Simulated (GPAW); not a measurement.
# A resonance of the Ti K edge of TiSe (Pnma) against bond length

The cell was scaled uniformly, with the atoms at fixed fractional places, and the Ti K spectrum of atom 5 (1 Se at 2.52 Å, 2 Se at 2.56 Å, 2 Se at 2.70 Å and 1 Se at 2.78 Å (distorted octahedral, site symmetry m) at V × 1) was computed each time (GPAW, LDA, excited-electron core hole (neutral cell), 16-atom cell with 7.0 Å between holes, 3×3×3 k points, dipole transitions, Gaussian full width 0.94 eV up to 4 eV, rising linearly to 3.5 eV at 25 eV). One of the maxima over 12 eV that can be followed through the series is drawn at random; its energy counts from each run's own zero, the lowest empty level, and is refined by a parabola through three grid points.

| volume | nearest distance R (Å) | maximum (eV) |
| --- | --- | --- |
| V × 0.94 | 2.465 | 18.33 |
| V × 1 | 2.517 | ? |
| V × 1.03 | 2.542 | 17.51 |
| V × 1.06 | 2.566 | 17.28 |

Q: A scattering resonance should follow E = a + b/R². Fit this to the given rows and predict the maximum at V × 1.

With x = 1/R²: 0.16458, 0.15476 and 0.15188 Å⁻², mean 0.15707; the mean of E is 17.707 eV. Σ(x − x̄)(E − Ē) = 0.00735 and Σ(x − x̄)² = 8.867e-05, so b = 82.9 eV Å² and a = 17.707 − 82.9 × 0.15707 = 4.69 eV. The line passes the given rows within 0.00 eV. At R = 2.517 Å, x = 0.15785 and E = 17.77 eV. The run gives 17.75 eV: the interpolation misses by +0.02 eV, against a total move of 1.05 eV over the series. The offset a shouldn't be read as the rule's energy origin: the zero itself moves with volume. Over so small a range of R any smooth trend fits this form. The unit cell's mesh shows no gap over 0.35 eV. That is right for a metallic compound; for a small-gap or correlated insulator it would be the fault of the functional or of the assumed magnetic order, and the hole would be screened too well. Quadrupole 1s→3d transitions, which feed the pre-edge, are not in the dipole spectrum.

Wall times in the study that this comes from, which may hold more runs than are used here (GPAW, LDA, TiSe, cutoff 430 eV), all on 2 MPI ranks of Arm Neoverse V1, shared host:

| run | atoms | k-mesh | spectrum's k-mesh | empty bands | core hole | wall time |
| --- | --- | --- | --- | --- | --- | --- |
| SCF | 8 | 4×7×4 | – | – | – | 2 min |
| core-level spectrum | 16 | 3×3×3 | 3×3×3 | 210 | XCH | 11 min |
| core-level spectrum | 16 | 3×3×3 | 3×3×3 | 200 | XCH | 10 min |
| core-level spectrum | 16 | 3×3×3 | 3×3×3 | 215 | XCH | 12 min |
| core-level spectrum | 16 | 3×3×3 | 3×3×3 | 220 | XCH | 13 min |

[Hosts, paths, dates, database ids (printed as entryN), source tags and the programs' standing remarks are cut or masked in the printed files.]

[Lists of maxima count a maximum above −3 eV only where it reaches 4 % of the highest in the window and stands out from its surroundings by 2 % of it (1.5 % where it reaches 55 %); shoulders and weaker maxima are passed over, and of the rest the first, up to two pre-edge ones and the few strongest are named.]
